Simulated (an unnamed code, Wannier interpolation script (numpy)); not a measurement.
## Strain and the Hall conductivities of MnS

Aim: follow the Hall conductivities of MnS as the cell is strained.

Calculated with the unnamed code; PBEsol with U = 4 eV on Mn, plane waves, spinors with spin–orbit coupling; Wannier interpolation.

### Step 1. The structure

It takes space group F-43m (No. 216, cubic). Conventional cell: a = 5.600 Å, b = 5.600 Å, c = 5.600 Å, α = 90.00°, β = 90.00°, γ = 90.00°. Nearest to Mn lie 4 S at 2.42 Å. Nearest to S lie 4 Mn at 2.42 Å. Farther neighbours and most contacts between anions are not listed.

The cell is taken from the Crystallography Open Database. 

### Step 2. SCF on spinors, the unnamed code

Without spin–orbit coupling the anomalous Hall conductivity of a collinear magnet vanishes, so the run uses two-component states. It also sets the energy scale for the windows of the Wannier step. With the coupling on, the direction of the moments lowers the symmetry and decides which components may be finite. A path through the zone is solved too, as a test for the model.

Starting order: parallel moments, majority spin along (0.00, 1.00, 0.00).

File input.yaml:

```yaml
crystal:
  lattice:
    - [0.0, 2.8, 2.8]
    - [2.8, 0.0, 2.8]
    - [2.8, 2.8, 0.0]
  atoms:
    - { symbol: Mn, position: [0.0, 0.0, 0.0], spin: 4.5, spin_axis: [0.0, 1.0, 0.0] }
    - { symbol: S, position: [0.25, 0.25, 0.25] }
kpoints:
  mp_grid: { grid: [7, 7, 7] }
  band_path:
    path:
      - [0.0, 0.0, 0.0]
      - [-0.5, -0.5, 0.0]
      - [-0.375, -0.375, 0.25]
      - [-0.375, 0.0, 0.375]
      - [0.0, 0.0, 0.0]
      - [0.0, 0.0, 0.5]
    npoints: 15
scf:
  occupations: { method: fermi_dirac, width: 0.05 }
  n_extra_bands: 9
  max_iter: 120
hamiltonian:
  xc: pbesol
  pseudopotentials: { kind: nc_fr }
  hubbard: { sites: [{ species: Mn, l: d, u_eff: 4.0 }] }
magnetization:
  noncollinear: true
  spin_orbit: true
basis:
  ecutwfc: 1040.0
output:
  write_bands: true
  eigenvalues: true
checkpoint:
  write: ck
```

Run with:

```bash
> dft run input.yaml --threads 2 --pin off --max-ram 5120MiB --backend cpu --events-out ev --progress --plain --runs-dir out
```

Numbers of over 12 decimals in the logs are rounded to 6 here.

Log:

```text
Warning: basis.ecutwfc = 1040 eV is below the records' recommended 1306.14654 eV, and the density's cutoff is lower with it unless basis.ecutrho_ratio is high enough to keep the records' density cutoff: compare with a run at a higher cutoff
scf.n_extra_bands = 9 over 21 filled bands (N_el = 21.0): the run solves 30 bands
Engine: dft, aarch64-unknown-linux-gnu
Pseudopotentials: kind: nc_fr
[...]
k-point 0: bands = [... 17 lower, 4.6236, 7.0752, 7.0943, 7.1111, 8.2612, 9.2198, 9.9538, 9.9554, ... 5 higher]
  k-point 1: bands = [... 17 lower, 4.6099, 5.9048, 6.8810, 6.9022, 9.2117, 9.8907, 9.9009, 9.9102, ... 5 higher]
  k-point 2: bands = [... 17 lower, 4.5711, 4.5969, 6.4523, 6.4734, 9.8647, 9.8855, 10.0406, 10.2278, ... 5 higher]
  k-point 57: bands = [... 17 lower, 3.3046, 3.8981, 4.1960, 4.8556, 8.7952, 9.5664, 10.1669, 10.5204, ... 5 higher]
Occupation matrices written to <dir>
[key lines of the parts left out:]
SCF converged after 11 iterations
Magnetization: |M| = 4.9989 μB,  M = (-0.0000, +4.9989, +0.0000) μB
Free energy (F): -3259.600041 eV
Fermi energy:    7.706326 eV
```

The job ended after 69 s (2 threads of Arm Neoverse V1, shared host; peak memory 1 GiB).

Read from the output:

```
Fermi energy                      : 7.706 eV
gap, the smaller of mesh and path : 1.15 eV
magnetization                     : 4.999 μB
```

The run ends ferromagnetic, in the typed pattern.

The cutoff lies under the one recommended for these potentials, to save time; total energies need not be converged at it.

### Step 3. Overlaps and projections

The dense sums are done on a tight-binding model made from this coarse mesh. The frozen window covers the Fermi energy, where the model has to be best; the outer window reaches high to give the trial orbitals states to project on.

Trial orbitals: Mn 4s, Mn 3d, S 3s and S 3p (20 spinor functions). The windows are counted from 7.69 eV, midway between the highest filled and the lowest empty state of the run before: outer to 10.3 eV above it, frozen to 3.2 eV.

input.yaml, the sections that differ from step 2:

```yaml
kpoints:
  mp_grid: { grid: [7, 7, 7] }
checkpoint:
  read: ck
  post_process_only: true
output:
  wannier:
    kmesh: [4, 4, 4]
    projections:
      - { species: Mn, l: s, shell: 4 }
      - { species: Mn, l: d, shell: 3 }
      - { species: S, l: s, shell: 3 }
      - { species: S, l: p, shell: 3 }
    seedname: w
    disentanglement:
      window: [-6.47, 17.98]
      frozen_window: [-6.47, 10.89]
      conv_tol: 1.0e-07
      mix: 0.5
    minimise: true
    conv_tol: 1.0e-05
    max_iter: 1500
    write_tb: true
    ahc: { kmesh: [16, 16, 16], sigma_tolerance_s_per_cm: 25.0 }
# crystal, scf, hamiltonian, magnetization, basis: as in step 2
```

Log:

```text
[...]
davidson cushion auto → off  (block headroom 9 ≥ Hubbard manifold empty extent 5; pin scf.eigensolver.cushion to override)
Crystal: 2 atoms, lattice volume = 43.904 Å³
Basis set: ecut = 1040 eV, 3383 PW (Γ)
Bands: 30, of which v1, the nominal top of the filled ones, is band 21 counted from 1 (20 counted from 0)
Symmetry: 4 space group operations + 4 with time reversal
[...]
WARN: <dir> 448 periodic images of 414 elements of H(R) lie 4.88e-4 to 1.95e-3 Å beyond their element's nearest image, near the 9.77e-4 Å window within which an element is shared among its images; whether they share it moves the interpolated H(k) by 1.1e-1 eV (Frobenius norm, root mean square over the Brillouin zone); at the model's own mesh points H(k) does not change
[key lines of the parts left out:]
Magnetization: |M| = 4.9989 μB,  M = (+0.0000, +4.9989, +0.0000) μB
Free energy (F): -3259.600041 eV
Fermi energy:    7.706326 eV
```

Wall time 2.7 min (2 threads); peak memory 0.91 GiB.

This step gave:

```
gauge-invariant spread                         : 22.15 Å²
total spread                                   : 26.92 Å²
line searches of the spread                    : 509
subspace iterations                            : 53
mean miss of frozen states between mesh points : 0.01098 eV
```

The run warns that some states missed the solver's threshold; the test on the path below shows whether that reached the model.

### Step 4. Interpolation on dense meshes

Now the model is summed over the zone. Several meshes show the convergence; the finer ones use the symmetry of the state to skip equivalent points.

A script picks the subspace from the projections, lowers the spread by a short descent, and takes spin and orbital operators from the orthonormalised projections. Pairs of states closer than 0.02 eV are damped in the spin and orbital sums (the key broadening serves the optics alone). Meshes are rounded to multiples of the Wannier mesh, and the results are averaged over the point group, which imposes its zeros and equalities. The tops of the windows are set anew from the energies on the Wannier mesh. Vectors are given as (σ_yz, σ_zx, σ_xy). The axis is that of the majority spin, which the programs print as a positive magnetization (up less down electrons); the magnetic moment of electrons points against their spin, so papers that count along it give the other sign.

File berry.in:

```
seed = w
model = projections
fermi_energy = 7.68617
temperature = 300
threads = 2
moments = 0.000 4.242 0.000  0.000 0.188 -0.000
meshes = 20 20 20  44 44 44  64 64 64
reduce_mesh = true
outer_window = -6.47 16.00
frozen_window = -6.47 11.22
subspace_iterations = 15
spread_steps = 150
start = atomic
broadening = 0.2
plane = -0.5 -0.0 -0.5  1 0 0  0 0 1
plane_points = 61
tight_binding_limit = true
bands_file = bands.tsv
path = 0 0 0  -0.5 -0.5 0  -0.375 -0.375 0.25  -0.375 -0 0.375  0 0 0  0 0 0.5
check_window = 2.08
```

Run with:

```bash
> python berry.py berry.in
```

Log:

```text
Wannier interpolation of Berry-phase quantities

 bands 36, functions 20, k-points 64 (4 4 4), neighbours 8
 states in the outer window: 22 to 27; frozen: 17 to 19
 subspace: Omega_I = 23.7795 A^2 after 15 iterations; least singular value of the projections 2.53e-12; spread descent 150 steps; share on the trial orbitals 0.9537
 total spread 36.1439 A^2
   n      centre (A)                     spread (A^2)
   1    0.0014    0.0422   -0.0093     6.1939
   2    0.0012    0.0418   -0.0096     6.1948
   3    0.0000    0.0000    0.0001     0.8697
   4    0.0000    0.0000    0.0000     0.8695
   5    0.0001    0.0004   -0.0002     0.9539
   6    0.0000    0.0004   -0.0002     0.9539
[...]
sums are averaged over 8 operations of the point group (4 with time reversal)

 bands on the path within 2.08 eV of the Fermi level: miss against the run's own, r.m.s. 106.6 meV, largest 554 meV (409 levels)
 model ready after 4 s

 anomalous Hall conductivity at the Fermi level (S/cm)
   mesh            T = 0: yz          zx          xy    |  T: yz          zx          xy       seconds   points summed
   20   20   20          0.0         0.0         0.0  |         0.0         0.0         0.0       3.4      8000
   44   44   44          0.0        -1.8         0.0  |         0.0        -1.8         0.0       5.4     12864
   64   64   64          0.0        -1.6         0.0  |         0.0        -1.6         0.0      15.4     37696
 mesh 20 20 20: spin Hall z:xy x:yz y:zx      -2.5      -2.4      13.2; orbital    -134.0    -140.1    -141.4; Nernst   0.000   0.000   0.000
 mesh 44 44 44: spin Hall z:xy x:yz y:zx      -2.5      -2.4      13.1; orbital    -132.6    -140.0    -140.6; Nernst   0.000   0.000   0.000
 mesh 64 64 64: spin Hall z:xy x:yz y:zx      -2.5      -2.4      13.1; orbital    -132.6    -139.9    -140.6; Nernst   0.000   0.000   0.000
 without the off-diagonal position elements, mesh 44 44 44, at T:         0.0         1.1         0.0
 largest part removed by the averaging on the shifted mesh 20 20 20 (noise of model and mesh): ahc 0, shc 1, ohc 5

 at the Fermi level, T = 300 K: states below 13.000, density of states 0.000 /eV a cell
[...]
plasma energies xx yy zz (eV):    0.000    0.000    0.000
 spin moment of the model (muB):    0.000    4.943    0.000
 orbital moment about the atoms (muB):   0.0000   0.0048   0.0000
 spin Hall conductivity ((hbar/e) S/cm); rows current, columns field
   x         0.0        0.0        0.0
             0.0        0.0       -2.4
             0.0        2.5        0.0
   y         0.0        0.0      -13.1
             0.0        0.0        0.0
            13.1        0.0        0.0
   z         0.0       -2.5        0.0
             2.4        0.0        0.0
             0.0        0.0        0.0
 orbital (atom-centred) Hall conductivity ((hbar/e) S/cm); rows current, columns field
   x         0.0        0.0        0.0
             0.0        0.0     -139.9
             0.0      132.6        0.0
   y         0.0        0.0      140.6
             0.0        0.0        0.0
          -140.6        0.0        0.0
   z         0.0     -132.6        0.0
           139.9        0.0        0.0
             0.0        0.0        0.0
[...]
curvature map on 61 x 61 points: largest |Omega| x y z (A^2)        0.9        1.8        1.2

 done after 33 s
```

It took 34 s on 2 threads; peak memory 0.14 GiB.

The model misses the run's bands near the Fermi energy by more than 50 meV r.m.s. or 400 meV, so its sums are not taken as properties.

Numbers from this step:

```
least singular value of the projections            : 2.53e-12
miss along the path near the Fermi energy, r.m.s.  : 0.1066 eV
miss along the path near the Fermi energy, largest : 0.5538 eV
```

### Step 5. Self-consistent run, the unnamed code

The cell is changed (axial strain +0.080, counted from the unstrained cell), and the chain is run anew.

Starting order: parallel moments, majority spin along (0.00, 1.00, 0.00).

The cell differs from the one that the last finished run ended in (a 3.960 → 4.050 Å, b 3.960 → 3.810 Å, c 3.960 → 4.050 Å, α 60.0 → 61.9°, β 60.0 → 56.1°, γ 60.0 → 61.9°).

input.yaml, the sections that differ from step 3:

```yaml
crystal:
  lattice:
    - [0.0, 3.024, 2.69430126]
    - [2.69430126, 0.0, 2.69430126]
    - [2.69430126, 3.024, 0.0]
  atoms:
    - { symbol: Mn, position: [0.0, 0.0, 0.0], spin: 4.5, spin_axis: [0.0, 1.0, 0.0] }
    - { symbol: S, position: [0.25, 0.25, 0.25] }
kpoints:
  mp_grid: { grid: [7, 7, 7] }
  band_path:
    path:
      - [0.0, 0.0, 0.0]
      - [0.5, 0.5, 0.0]
      - [0.75, 0.5, 0.25]
      - [0.5, 0.0, 0.0]
      - [0.0, 0.0, 0.0]
      - [0.5, 0.0, 0.5]
    npoints: 15
output:
  write_bands: true
  eigenvalues: true
checkpoint:
  write: ck
# scf, hamiltonian, magnetization, basis: as in step 3
```

Run with:

```bash
> dft run input.yaml --threads 2 --pin off --max-ram 5120MiB --backend cpu --events-out ev --progress --plain --runs-dir out
```

Log:

```text
[...]
Crystal: 2 atoms, lattice volume = 43.904 Å³
Basis set: ecut = 1040 eV, 3335 PW (Γ)
Bands: 30, of which v1, the nominal top of the filled ones, is band 21 counted from 1 (20 counted from 0)
[... 1 set-up line left out ...]
[...]
k-points: 58 of 343 (time reversal used)
[...]
k-point 0: bands = [... 17 lower, 4.7762, 6.7511, 7.1692, 7.2050, 8.2378, 9.0878, 9.8704, 10.1307, ... 5 higher]
  k-point 1: bands = [... 17 lower, 4.7827, 5.8256, 6.7188, 7.0110, 9.2036, 9.5180, 10.0482, 10.0996, ... 5 higher]
  k-point 2: bands = [... 17 lower, 4.4055, 4.8422, 6.2564, 6.6426, 9.7029, 9.9538, 9.9781, 10.2472, ... 5 higher]
  k-point 57: bands = [... 17 lower, 3.3523, 4.0548, 4.1008, 4.7776, 8.7416, 9.6515, 10.2099, 10.5885, ... 5 higher]
Occupation matrices written to <dir>
[key lines of the parts left out:]
SCF converged after 11 iterations
Magnetization: |M| = 4.9989 μB,  M = (+0.0000, +4.9989, +0.0000) μB
Free energy (F): -3259.575620 eV
Fermi energy:    7.733501 eV
```

The job ended after 66 s (2 threads; peak memory 1 GiB).

This step gave:

```yaml
fermi_energy: 7.734 eV
gap_the_smaller_of_mesh_and_path: 1.032 eV
magnetization: 4.999 μB
```

The run ends ferromagnetic, in the typed pattern.

### Step 6. The Wannier set

The Wannier step is made anew for this run.

Trial orbitals: Mn 4s, Mn 3d, S 3s and S 3p (20 spinor functions). The windows are counted from the Fermi energy of the run before: outer to 10.5 eV above it, frozen to 2.9 eV.

input.yaml, the sections that differ from step 5:

```yaml
kpoints:
  mp_grid: { grid: [7, 7, 7] }
checkpoint:
  read: ck
  post_process_only: true
output:
  wannier:
    kmesh: [4, 4, 4]
    projections:
      - { species: Mn, l: s, shell: 4 }
      - { species: Mn, l: d, shell: 3 }
      - { species: S, l: s, shell: 3 }
      - { species: S, l: p, shell: 3 }
    seedname: w
    disentanglement: { window: [-6.45, 18.19], frozen_window: [-6.45, 10.64] }
# crystal, scf, hamiltonian, magnetization, basis: as in step 5
```

Log:

```text
[...]
Crystal: 2 atoms, lattice volume = 43.904 Å³
Basis set: ecut = 1040 eV, 3335 PW (Γ)
Bands: 30, of which v1, the nominal top of the filled ones, is band 21 counted from 1 (20 counted from 0)
[... 1 set-up line left out ...]
[...]
k-points: 58 of 343 (time reversal used)
Projection manifold: j_resolved (fully-relativistic pseudo-atomic orbitals)
[...]
--- Band table (eV; the first three rows and the last of 58) ---
  k-point 0: bands = [... 17 lower, 4.7762, 6.7511, 7.1692, 7.2050, 8.2378, 9.0878, 9.8704, 10.1307, ... 5 higher]
  k-point 1: bands = [... 17 lower, 4.7827, 5.8256, 6.7188, 7.0110, 9.2036, 9.5180, 10.0482, 10.0996, ... 5 higher]
  k-point 2: bands = [... 17 lower, 4.4055, 4.8422, 6.2564, 6.6426, 9.7029, 9.9538, 9.9781, 10.2472, ... 5 higher]
  k-point 57: bands = [... 17 lower, 3.3523, 4.0548, 4.1008, 4.7776, 8.7416, 9.6515, 10.2099, 10.5885, ... 5 higher]
[key lines of the parts left out:]
Magnetization: |M| = 4.9989 μB,  M = (+0.0000, +4.9989, -0.0000) μB
Free energy (F): -3259.575620 eV
Fermi energy:    7.733501 eV
```

Wall time 58 s (2 threads); peak memory 0.82 GiB; 1.9 min of CPU time.

The run warns that some states missed the solver's threshold; the test on the path below shows whether that reached the model.

The run wrote the overlaps, projections and energies for the next step.

### Step 7. Interpolation on dense meshes

The script again builds its own model from the overlaps and sums it.

File berry.in:

```
seed = w
model = projections
fermi_energy = 7.72138
temperature = 300
threads = 2
moments = -0.000 4.243 0.000  -0.000 0.183 0.000
meshes = 20 20 20  44 44 44  64 64 64
reduce_mesh = true
outer_window = -6.45 17.55
frozen_window = -6.45 11.10
subspace_iterations = 15
spread_steps = 150
start = atomic
broadening = 0.1
plane = -0.5 -0.5 -0.0  1 0 0  0 1 0
plane_points = 61
tight_binding_limit = true
bands_file = bands.tsv
path = 0 0 0  0.5 0.5 0  0.75 0.5 0.25  0.5 0 0  0 0 0  0.5 0 0.5
check_window = 2.02
```

Run with:

```bash
> python berry.py berry.in
```

Log:

```text
Wannier interpolation of Berry-phase quantities

 bands 37, functions 20, k-points 64 (4 4 4), neighbours 10
 states in the outer window: 24 to 28; frozen: 17 to 19
 subspace: Omega_I = 23.5096 A^2 after 15 iterations; least singular value of the projections 4.57e-12; spread descent 150 steps; share on the trial orbitals 0.9575
 total spread 34.5402 A^2
   n      centre (A)                     spread (A^2)
   1    0.1851   -0.0356   -0.0009     5.6809
   2    0.1553   -0.0166   -0.0001     5.5707
   3    0.0000    0.0000    0.0000     0.8704
   4   -0.0002    0.0000    0.0000     0.8706
   5   -0.0001   -0.0004    0.0000     0.9517
   6   -0.0003   -0.0002    0.0000     0.9520
[...]
sums are averaged over 8 operations of the point group (4 with time reversal)

 bands on the path within 2.02 eV of the Fermi level: miss against the run's own, r.m.s. 71.6 meV, largest 407 meV (418 levels)
 model ready after 5 s

 anomalous Hall conductivity at the Fermi level (S/cm)
   mesh            T = 0: yz          zx          xy    |  T: yz          zx          xy       seconds   points summed
   20   20   20          0.0         0.0         0.0  |         0.0         0.0         0.0       3.3      8000
   44   44   44          0.0         0.4         0.0  |         0.0         0.4         0.0       5.2     12864
   64   64   64          0.0        -0.1         0.0  |         0.0        -0.1         0.0      15.7     37696
 mesh 20 20 20: spin Hall z:xy x:yz y:zx      -2.1      -2.2       0.6; orbital    -127.9    -170.7    -127.8; Nernst   0.000   0.000   0.000
 mesh 44 44 44: spin Hall z:xy x:yz y:zx      -2.3      -2.4       1.0; orbital    -135.9    -175.7    -131.1; Nernst   0.000   0.000   0.000
 mesh 64 64 64: spin Hall z:xy x:yz y:zx      -2.3      -2.4       1.2; orbital    -135.7    -175.8    -131.2; Nernst   0.000   0.000   0.000
 without the off-diagonal position elements, mesh 44 44 44, at T:         0.0         1.2         0.0
 largest part removed by the averaging on the shifted mesh 20 20 20 (noise of model and mesh): ahc 0, shc 5, ohc 7

 at the Fermi level, T = 300 K: states below 13.000, density of states 0.000 /eV a cell
[...]
plasma energies xx yy zz (eV):    0.000    0.000    0.000
 spin moment of the model (muB):    0.000    4.937    0.000
 orbital moment about the atoms (muB):   0.0000   0.0040   0.0000
 spin Hall conductivity ((hbar/e) S/cm); rows current, columns field
   x         0.0        0.0        0.0
             0.0        0.0       -2.4
             0.0        2.3        0.0
   y         0.0        0.0       -1.2
             0.0        0.0        0.0
             1.2        0.0        0.0
   z         0.0       -2.3        0.0
             2.4        0.0        0.0
             0.0        0.0        0.0
 orbital (atom-centred) Hall conductivity ((hbar/e) S/cm); rows current, columns field
   x         0.0        0.0        0.0
             0.0        0.0     -175.8
             0.0      135.7        0.0
   y         0.0        0.0      131.2
             0.0        0.0        0.0
          -131.2        0.0        0.0
   z         0.0     -135.7        0.0
           175.8        0.0        0.0
             0.0        0.0        0.0
[...]
curvature map on 61 x 61 points: largest |Omega| x y z (A^2)        1.6        1.9        1.9

 done after 34 s
```

The job ended after 34 s (2 threads; peak memory 0.14 GiB).

The model misses the run's bands near the Fermi energy by more than 50 meV r.m.s. or 400 meV, so its sums are not taken as properties.

This step gave:

```
least singular value of the projections            : 4.57e-12
miss along the path near the Fermi energy, r.m.s.  : 0.07160 eV
miss along the path near the Fermi energy, largest : 0.4067 eV
```

### Step 8. What came out

```json
{
 "comparison": "none obtained"
}
```

Fewer than two runs gave values that stand (unstrained: the model missed its limits, axial strain +0.080: the model missed its limits, volume strain +0.060: the model missed its limits, axial strain +0.020: the model missed its limits and axial strain +0.040: the model missed its limits), so the series gives no comparison.

[Logs and program files are shortened in this print: banners, set-up blocks, solver, clock and traceback lines can be left out without a mark of their own.]

[Logs are printed without paths, hosts, clocks, repeated set-up lines and the standing remarks that a program may print on its own settings, such as how far it seeks lower states.]

[Hosts, paths, dates, database ids (printed as entryN), source tags and the programs' standing remarks are cut or masked in the printed files.]

[Where a cell is said to come from a database of computed structures, the database is the Materials Project.]

[Lattice constants of own cells that a recipe calls measured were typed without a cited source.]
